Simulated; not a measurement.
In doubt: masses and optical values from hybrid runs of this build are listed as unsure (in some of the runs), which bears on the screening that GW takes from such a start.

System: SrHfO3 (Pm-3m).

Symmetry: Pm-3m, No. 221, cubic system. The conventional cell has a = 4.114 Å, b = 4.114 Å, c = 4.114 Å, α = 90.00°, β = 90.00°, γ = 90.00°. Nearest to Sr lie 12 O at 2.91 Å. Nearest to Hf lie 6 O at 2.06 Å. Nearest to O lie 2 Hf at 2.06 Å and 4 Sr at 2.91 Å. Farther neighbours and most contacts between anions are not listed.

```yaml
crystal:
  lattice:
    - [4.11380, 0.00000, 0.00000]
    - [0.00000, 4.11380, 0.00000]
    - [0.00000, 0.00000, 4.11380]
  atoms:
    - { symbol: Sr, position: [0.50000, 0.50000, 0.50000] }
    - { symbol: Hf, position: [0.00000, 0.00000, 0.00000] }
    - { symbol: O, position: [0.50000, 0.00000, 0.00000] }
    - { symbol: O, position: [0.00000, 0.50000, 0.00000] }
    - { symbol: O, position: [0.00000, 0.00000, 0.50000] }
```

The cell and positions come from the Crystallography Open Database and are kept as given unless a step says otherwise. Spin-orbit coupling is left out unless a run names it. PAW set soft_1, made with PBE.

Gaps computed with an electronic-structure code without a self-energy: HSE06 5.37 eV and PBE0 6.12 eV.

**Question.** Estimate the G0W0@HSE06 gap with 4×4×4 mesh, 256 empty bands, screening to 138 eV, default PAW files.

About 6.02 eV: on its mesh the run moves the gap from 5.37 eV by +0.66 eV. Among the scalar-relativistic levels given, PBE0 is nearest (+0.10 eV). Bands and cutoff are finite, so the gap is not at the basis limit. The miss can reach some tenths of an eV and take either sign; the mesh is an error of its own. The 4×4×4 mesh is coarse for this cell (its supercell is 16 Å along the shortest edge). The RPA ε∞ on it, from the HSE06 start, is 3.45; such meshes misread the long-range screening, most where the gap is narrow. This is the ideal cubic cell; many perovskites, halides above all, are cubic only on average, and local tilts or off-centring can widen the gap. The many-body steps are scalar-relativistic: spin-orbit coupling is not in them.

Wall times in the study that this comes from, which may hold more runs than are used here (SrHfO3, 5 atoms), all on 1 × NVIDIA H100 80GB HBM3 (shared by up to 6 runs) with 3 threads of AMD EPYC 7R13 (Zen 3), shared host:

| run | level | k-mesh | cutoff | empty bands | screening cutoff | frequencies | runs | wall time |
| --- | --- | --- | --- | --- | --- | --- | --- | --- |
| SCF and bands | LDA | 6×6×6 | 420 eV | – | – | – | 1 | 3.7 s |
| G0W0 | LDA | 4×4×4 | 420 eV to 930 eV | 73 to 551 | 60 eV to 230 eV | contour deformation; plasmon pole | 7 | 14 to 30 s each |
| SCF and bands | HSE06 | 4×4×4 | 420 eV | – | – | – | 1 | 28 s |
| SCF and bands | LDA, spin-orbit | 6×6×6 | 420 eV | – | – | – | 1 | 14 s |
| G0W0 | HSE06 | 4×4×4 | 420 eV | 256 | 138 eV | contour deformation | 1 | 36 s |
| SCF and optical response | LDA | 6×6×6 | 420 eV | – | – | – | 1 | 27 s |
| dielectric response | LDA | 6×6×6 | 420 eV | – | – | – | 1 | 38 s |
| SCF and bands | PBE0 | 4×4×4 | 420 eV | – | – | – | 1 | 26 s |
| G0W0 | PBE0 | 4×4×4 | 420 eV | 256 | 138 eV | contour deformation | 1 | 44 s |

[Paths, hosts, dates, memory and timing lines, banners, echoed tables and standing remarks are left out of the program output.]

[Logs are printed without paths, hosts, clocks, repeated set-up lines and the standing remarks that a program may print on its own settings, such as how far it seeks lower states.]

[Runs of the session that timed out or met a known fault of the program may be left out.]

[Cells called generated may have been cut or substituted from an entry of the Crystallography Open Database or the Materials Project.]

[Hosts, paths, dates, database ids (printed as entryN), source tags and the programs' standing remarks are cut or masked in the printed files.]
